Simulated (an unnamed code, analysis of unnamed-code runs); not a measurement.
# S_i (8-fold void) in MgS (Fm-3m), charge −2

Aim: the structure, spin and electronic states of S_i (8-fold void) in MgS (Fm-3m) with charge −2. The model is a cell of 54 host atoms with 1 S put in.

Program: the unnamed code. Level of theory: plane-wave PAW DFT, PBEsol; relaxation and single points of a defect supercell at fixed charge in a uniform background. Results are calculated unless marked as measured.

### 1. Starting point

The cell holds 55 atoms: 27 Mg and 28 S. Its edges and angles: a = 10.992 Å, b = 10.992 Å, c = 10.992 Å, α = 60.0°, β = 60.0°, γ = 60.0°. It derives from MgS (space group Fm-3m). Nearest the centre at fractional (0.250, 0.250, 0.917): S55 at 0.00 Å, Mg25 at 2.24 Å, S2 at 2.24 Å, S12 at 2.24 Å, Mg19 at 2.24 Å, Mg7 at 2.24 Å, S24 at 2.24 Å, Mg29 at 2.24 Å. The cell carries charge −2.

Structure file:

```xyz
55
Lattice="0.0000 7.7729 7.7729 7.7729 0.0000 7.7729 7.7729 7.7729 0.0000" Properties=species:S:1:pos:R:3 pbc="T T T"
Mg    0.0000    0.0000    0.0000
S     2.5910    2.5910    2.5910
Mg    2.5910    2.5910    0.0000
S     5.1819    5.1819    2.5910
Mg    5.1819    5.1819    0.0000
S     7.7729    7.7729    2.5910
Mg    2.5910    0.0000    2.5910
S     5.1819    2.5910    5.1819
Mg    5.1819    2.5910    2.5910
S     7.7729    5.1819    5.1819
Mg    7.7729    5.1819    2.5910
S    10.3638    7.7729    5.1819
Mg    5.1819    0.0000    5.1819
S     7.7729    2.5910    7.7729
Mg    7.7729    2.5910    5.1819
S    10.3638    5.1819    7.7729
Mg   10.3638    5.1819    5.1819
S    12.9548    7.7729    7.7729
Mg    0.0000    2.5910    2.5910
S     2.5910    5.1819    5.1819
Mg    2.5910    5.1819    2.5910
S     5.1819    7.7729    5.1819
Mg    5.1819    7.7729    2.5910
S     7.7729   10.3638    5.1819
Mg    2.5910    2.5910    5.1819
S     5.1819    5.1819    7.7729
Mg    5.1819    5.1819    5.1819
S     7.7729    7.7729    7.7729
Mg    7.7729    7.7729    5.1819
S    10.3638   10.3638    7.7729
Mg    5.1819    2.5910    7.7729
S     7.7729    5.1819   10.3638
Mg    7.7729    5.1819    7.7729
S    10.3638    7.7729   10.3638
Mg   10.3638    7.7729    7.7729
S    12.9548   10.3638   10.3638
Mg    0.0000    5.1819    5.1819
S     2.5910    7.7729    7.7729
Mg    2.5910    7.7729    5.1819
S     5.1819   10.3638    7.7729
Mg    5.1819   10.3638    5.1819
S     7.7729   12.9548    7.7729
Mg    2.5910    5.1819    7.7729
S     5.1819    7.7729   10.3638
Mg    5.1819    7.7729    7.7729
S     7.7729   10.3638   10.3638
Mg    7.7729   10.3638    7.7729
S    10.3638   12.9548   10.3638
Mg    5.1819    5.1819   10.3638
S     7.7729    7.7729   12.9548
Mg    7.7729    7.7729   10.3638
S    10.3638   10.3638   12.9548
Mg   10.3638   10.3638   10.3638
S    12.9548   12.9548   12.9548
S     9.0683    9.0683    3.8864
```

Screening for the image-charge correction: ε∞ = 5.53, ε0 = 14.81, from a response run on this crystal (DFPT, PBEsol) at that run's own cell.

The cell's shortest repeat is 11.0 Å.

### 2. Relaxation, PBEsol

Random displacements of about 0.05 Å break the site symmetry at the start, so that the relaxation can reach a distorted minimum if there is one. Forces are taken at the zone centre alone. The cell holds 2 electrons more than the neutral one, with a uniform background that keeps it neutral on the whole.

qm2.relax_smeared/input.yaml

```yaml
crystal:
  lattice:
    - [0.0, 2.59095128, 2.59095128]
    - [2.59095128, 0.0, 2.59095128]
    - [2.59095128, 2.59095128, 0.0]
  atoms:
    - { symbol: Mg, position: [0.0, 0.0, 0.0] }
    - { symbol: S, position: [0.5, 0.5, 0.5] }
  supercell: [3, 3, 3]
  defects: [{ interstitial: { symbol: S, position: [0.25, 0.25, 0.916667] } }]
total_charge: -2
basis:
  ecutwfc: 420
  xc_grid: 2
hamiltonian:
  xc: pbesol
kpoints:
  mp_grid: { grid: [1, 1, 1] }
scf:
  occupations: { method: fermi_dirac, width: 0.01 }
  max_iter: 80
output:
  forces: true
  charged_corrections: { epsilon: 5.53, static_epsilon: 14.81 }
relax:
  f_tol: 0.01
  max_steps: 80
  random_displacement: { amplitude: 0.05, seed: 8958 }
checkpoint:
  write: "../qm2.relax_smeared.run"
  compress: false
  write_wavefunctions: true
  write_every: 100000
```

On the command line:

```console
dft run input.yaml --threads 4 --pin off --max-ram 7536MiB --backend cpu --events-out ev --progress --plain --runs-dir out
```

Numbers of over 12 decimals in the logs are rounded to 6 here.

The log of the run:

```text
[... repeated set-up lines and file paths are left out, and long positions are rounded to six places ...]
Engine: dft, aarch64-unknown-linux-gnu
Pseudopotentials: kind: paw
Pseudopotential: Mg, paw, valence charge 10, recommended cutoff 420 eV (normal), Mg.paw
Pseudopotential: S, paw, valence charge 6, recommended cutoff 420 eV (normal), S.paw
Functional definition: PBEsol
  exchange = pbesol_x
  correlation = pbesol_c
Crystal: 55 atoms, lattice volume = 939.229 Å³
Basis set: ecut = 420 eV, 18197 PW (Γ), exchange–correlation on 150×150×150 points (8 copies of the dense FFT grid, shifted against one another)
Bands: 275, of which v1, the nominal top of the filled ones, is band 220 counted from 1 (219 counted from 0)
Symmetry: 1 space group operations
k-points: 1
Non-local potential: Mg, projectors of the file, l = 0: 3, l = 1: 2, l = 2: 1
Non-local potential: S, projectors of the file, l = 0: 2, l = 1: 2, l = 2: 2
PAW form: soft (Blöchl's): semilocal exchange-correlation on the pseudo side does not see the compensation charge
PAW frozen core: Mg, regenerated for the run's functional, and the local potential with it (the file was generated under x = pbe(κ = 0.804, μ = 0.219515), c = pbe(β = 0.066725))
PAW frozen core: S, regenerated for the run's functional, and the local potential with it (the file was generated under x = pbe(κ = 0.804, μ = 0.219515), c = pbe(β = 0.066725))
PAW one-centre angular grid: Mg, 110 points (default); XC on 64 Gauss nodes
PAW one-centre angular grid: S, 110 points (default); XC on 64 Gauss nodes
Initial density: superposition of atomic densities (neutral atoms scaled as one to the charged cell's electrons: chi_scale 0, normalization atom), corrected by the library's trained network
Initial wavefunctions: pseudopotential atomic-orbital guess
Functional: x = pbesol(κ = 0.804, μ = 0.123457), c = pbesol(β = 0.046)
SCF iter   1: F=—  HF=-76450.317956 eV  |F-HF|=—  |Δ(HF+E_count)|=         —  Δρ=1.20e-2  dr2=1.50e0  ethr=1.77e-3  ⟨swp⟩=6.0  Hψ=1185  notcnv=0  defer=26
preconditioner: auto → Resta (q_TF=auto, 2.404 Å⁻¹)  ε∞=4.2  [insulator: Δε(μ)=1.558 eV  Ē_g=10.187 eV  σ=0.010 eV  W_gap=1.00  n_scr=228 (ndim 8)  ℏωp=18.1 eV  f_vac=0.000  D(μ)=0.00/eV (n_scr^D=0)  ε∞_Penn≈4.2]
SCF iter   2: F=—  HF=-76449.804781 eV  |F-HF|=—  |Δ(HF+E_count)|=   5.13e-1  Δρ=5.56e-3  dr2=3.69e-1  ethr=3.41e-4  ⟨swp⟩=3.0  Hψ=517  notcnv=0  defer=48
SCF iter   3: F=—  HF=-76449.669136 eV  |F-HF|=—  |Δ(HF+E_count)|=   1.36e-1  Δρ=1.35e-3  dr2=3.75e-2  ethr=8.40e-5  ⟨swp⟩=3.0  Hψ=389  notcnv=0  defer=48
SCF iter   4: F=—  HF=-76449.659407 eV  |F-HF|=—  |Δ(HF+E_count)|=   9.73e-3  Δρ=4.54e-4  dr2=4.66e-3  ethr=8.52e-6  ⟨swp⟩=3.0  Hψ=326  notcnv=0  defer=48
SCF iter   5: F=—  HF=-76449.658708 eV  |F-HF|=—  |Δ(HF+E_count)|=   6.99e-4  Δρ=1.50e-4  dr2=1.93e-4  ethr=1.06e-6  ⟨swp⟩=2.0  Hψ=429  notcnv=0  defer=48
SCF iter   6: F=—  HF=-76449.658622 eV  |F-HF|=—  |Δ(HF+E_count)|=   8.68e-5  Δρ=2.24e-5  dr2=5.13e-6  ethr=4.38e-8  ⟨swp⟩=2.0  Hψ=391  notcnv=0  defer=48
SCF iter   7: F=-76449.658621 eV  HF=-76449.658622 eV  |F-HF|=2.66e-7  |Δ(HF+E_count)|=    0.00e0  Δρ=6.14e-6  dr2=4.66e-7  ethr=5.68e-10  ⟨swp⟩=4.0  Hψ=831  notcnv=0
SCF 1 converged in 7 iterations: F = -76449.658621 eV  dr2 = 4.66e-7
  greatest PAW one-centre occupation: 1.000 electrons in one spin orbital (limit 2), on the Mg atom at site 28 (counted from 0), in its partial waves of l = 0
relax step   1: F+E_penalty+E_count = -76449.65862133 eV  Δ(F+E_penalty+E_count) = +0.000e0 eV  max|allowed force component| = 3.060e0 eV/Å  Δτ_max = 0.0000 Å  (7 SCF iters, dr2 threshold 2.50e-6 eV, accepted)
[... the SCF cycles and remarks between the steps are left out from here to the last step ...]
relax step   2: F+E_penalty+E_count = -76453.36053840 eV  Δ(F+E_penalty+E_count) = -3.702e0 eV  max|allowed force component| = 1.888e0 eV/Å  Δτ_max = 0.1945 Å  (5 SCF iters, dr2 threshold 1.00e-4 eV, accepted)
relax step   3: F+E_penalty+E_count = -76455.03442847 eV  Δ(F+E_penalty+E_count) = -1.674e0 eV  max|allowed force component| = 6.560e-1 eV/Å  Δτ_max = 0.1985 Å  (5 SCF iters, dr2 threshold 1.00e-4 eV, accepted)
relax step   4: F+E_penalty+E_count = -76455.36719414 eV  Δ(F+E_penalty+E_count) = -3.328e-1 eV  max|allowed force component| = 8.604e-2 eV/Å  Δτ_max = 0.1504 Å  (5 SCF iters, dr2 threshold 5.19e-5 eV, accepted)
relax step   5: F+E_penalty+E_count = -76455.37196016 eV  Δ(F+E_penalty+E_count) = -4.766e-3 eV  max|allowed force component| = 4.700e-3 eV/Å  Δτ_max = 0.0214 Å  (5 SCF iters, dr2 threshold 4.63e-7 eV, accepted)
iter 1 solved again at ethr=2.22e-11 eV; its pass at ethr=3.10e-3 eV (dr2=9.78e-8 eV) is discarded
SCF iter   1: F=—  HF=-76455.371758 eV  |F-HF|=—  |Δ(HF+E_count)|=         —  Δρ=2.69e-6  dr2=9.78e-8  ethr=2.22e-11  ⟨swp⟩=1.0  Hψ=766  notcnv=0  defer=48
SCF iter   2: F=—  HF=-76455.371960 eV  |F-HF|=—  |Δ(HF+E_count)|=   2.02e-4  Δρ=1.59e-6  dr2=3.24e-8  ethr=2.22e-11  ⟨swp⟩=4.0  Hψ=867  notcnv=0
SCF iter   3: F=-76455.371960 eV  HF=-76455.371960 eV  |F-HF|=1.18e-9  |Δ(HF+E_count)|=   2.42e-9  Δρ=5.30e-7  dr2=4.17e-9  ethr=7.35e-12  ⟨swp⟩=2.0  Hψ=691  notcnv=0
SCF 6 converged in 3 iterations: F = -76455.371960 eV  dr2 = 4.17e-9
relax step   6: F+E_penalty+E_count = -76455.37196018 eV  Δ(F+E_penalty+E_count) = -2.413e-8 eV  max|allowed force component| = 4.714e-3 eV/Å  Δτ_max = 0.0000 Å  (3 SCF iters, accepted)
NSCF: frozen V_eff on 1 k-points
the search or the solves at the SCF's close seem to have found levels that the self-consistency loop had missed (the run counts 1). By its estimate they hold under 1e-12 electrons; where the run keeps them, the occupations were computed again with them
SCF converged after 3 iterations
Free energy (F): -76455.371960 eV
Harris-Foulkes:  -76455.371960 eV  (|F-HF|=1.18e-9)
Internal energy: -76455.371960 eV  (E = F + TS)
E sigma→0 (E₀):  -76455.371960 eV
Fermi energy:    9.206397 eV
--- Per-component energies (eV) ---
  E_band       = -8743.027462
  E_kinetic    = 5184.548779
  E_local      = -44857.159701  (includes V_loc(G=0)·N_el)
  E_nonlocal   = 3387.240214
  E_hartree    = 15982.999764
  E_xc         = -3546.132395
  E_vxc        = -3556.484433  (∫ρ·V_xc dr)
  E_paw        = -23955.162023  (= ΣΔE_a)
  E_vpaw       = -867.172440  (= ΣTr[D̂ρ^β])
  E_aug_tail   = -0.000057  (compensation charges beyond the density's cutoff)
  E_ewald      = -28655.030404
  E_core_change = 3.323862  (= ΣΔE_core)
  E_smearing   = -0.000000  (= −TS)
  E_closure    = -0.000000  (closes the sum)
  E_deformation_potential = -27.818750  (in the stress; not in F)
  Σ components = -76455.371960   (vs F -76455.371960, Δ=0.00e0)
--- Forces (eV/Å), atoms counted from 1 ---
  atom   1  Mg    -0.00042054     0.00003964    -0.00412905
  atom   2  S     -0.00110553     0.00181715    -0.00108156
  [... 3 atoms left out ...]
  atom   6  S      0.00055163    -0.00152034    -0.00234011
  atom   7  Mg     0.00119835    -0.00046966    -0.00190314
  [... 1 atom left out ...]
  atom   9  Mg     0.00381904     0.00024096    -0.00071602
  [... 2 atoms left out ...]
  atom  12  S      0.00046836    -0.00007793     0.00083402
  [... 6 atoms left out ...]
  atom  19  Mg    -0.00083704    -0.00014737    -0.00071924
  [... 4 atoms left out ...]
  atom  24  S     -0.00229182     0.00091662     0.00139084
  atom  25  Mg     0.00052924     0.00120419     0.00100898
  [... 3 atoms left out ...]
  atom  29  Mg    -0.00220844     0.00198337     0.00239839
  [... 25 atoms left out ...]
  atom  55  S      0.00036815    -0.00060875    -0.00031113
  max |Σ_I F_I| component: 9.41e-6 eV/Å
--- Charged-cell corrections in eV (Makov–Payne, q = -2.000 e, ε = 14.810) ---
  F (periodic)     = -76455.371960  (uncorrected; the corrections below are reported, never added to it)
  E_corr1          = +0.573512  (monopole, q²α_M/2εL)
  F Makov-Payne    = -76454.798448  (F + E_corr1; no measured alignment; for a localised charge, not one spread in a band: unchecked)
  no potential alignment in this run, which stands beside a crystal: run the host's input off dft write-host-input, and read the two finished runs by dft place-levels (neither reads a slab, a wire or a sheet, whose cell leaves a vacuum)
--- Band table (eV) ---
  k-point 0: bands = ["-68.0424", "-68.0423", "-68.0422", "-68.0420", [... 267 left out ...] "14.1843", "14.2737", "14.2739", "14.2742"]
--- Relaxed structure (6 steps of the walk, 6 accepted, 0 SCFs on fresh bases) ---
  F+E_penalty+E_count = -76455.37196018 eV   max|allowed force component| = 4.714e-3 eV/Å
  atoms:
    - { symbol: Mg, position: [-0.001056, -0.001226, -0.003767] }
    - { symbol: S, position: [0.148836, 0.148955, 0.219925] }
    [... 3 atoms left out ...]
    - { symbol: S, position: [0.149185, 0.148885, 0.814219] }
    - { symbol: Mg, position: [-0.010052, 0.337086, 0.002720] }
    [... 1 atom left out ...]
    - { symbol: Mg, position: [-0.001255, 0.330653, 0.338505] }
    [... 2 atoms left out ...]
    - { symbol: S, position: [0.148866, 0.554110, 0.814458] }
    [... 6 atoms left out ...]
    - { symbol: Mg, position: [0.337394, -0.010353, 0.002624] }
    [... 4 atoms left out ...]
    - { symbol: S, position: [0.554355, 0.148579, 0.814984] }
    - { symbol: Mg, position: [0.337295, 0.336660, 0.002759] }
    [... 3 atoms left out ...]
    - { symbol: Mg, position: [0.336505, 0.337102, 0.655482] }
    [... 25 atoms left out ...]
    - { symbol: S, position: [0.250363, 0.250051, 0.915893] }
```

Run time: 48 s. Hardware: 4 threads of Arm Neoverse N1, shared host; peak memory 1.1 GiB; 3 min of CPU time.

Step by step:

| step | energy less that of the first step (eV) | largest force component (eV/Å) |
| --- | --- | --- |
| 1 | 0.0000 | 3.0603 |
| 2 | -3.7019 | 1.8882 |
| 3 | -5.3758 | 0.6560 |
| 4 | -5.7086 | 0.0860 |
| 5 | -5.7133 | 0.0047 |
| 6 | -5.7133 | 0.0047 |

The atoms that moved most (Å, from the sites as typed, ahead of the random displacement, the mean shift of all atoms taken out):

```csv
atom,dx,dy,dz,length
S24,-0.278,0.284,0.279,0.485
S6,-0.282,-0.281,-0.277,0.485
S2,0.281,0.279,-0.280,0.485
S12,0.279,-0.281,0.279,0.484
Mg19,-0.055,0.056,-0.052,0.094
Mg29,-0.053,-0.059,0.051,0.094
Mg25,0.052,0.056,0.053,0.093
Mg7,0.055,-0.053,-0.052,0.093
```

The largest force component ends at 0.0047 eV/Å, within the tolerance of 0.01 eV/Å. The energy fell by 5.71 eV, counted from the randomly displaced start.

Neighbours of S55 at the end:

```
atom  distance (Å)
Mg19         2.337
Mg25         2.337
Mg29         2.337
 Mg7         2.337
 S24         2.728
  S6         2.729
  S2         2.729
 S12         2.729
```

[end of part 1 of 2]

[Logs are printed without paths, hosts, clocks, repeated set-up lines and the standing remarks that a program may print on its own settings, such as how far it seeks lower states.]

[Hosts, paths, dates, database ids (printed as entryN), source tags and the programs' standing remarks are cut or masked in the printed files.]

[A defect's name tells the site on which it was built; relaxed atoms can leave that site.]

[For some hosts the program warned that the k-mesh of the response run may be too coarse for force constants and the static dielectric constant; such warnings are not shown here.]
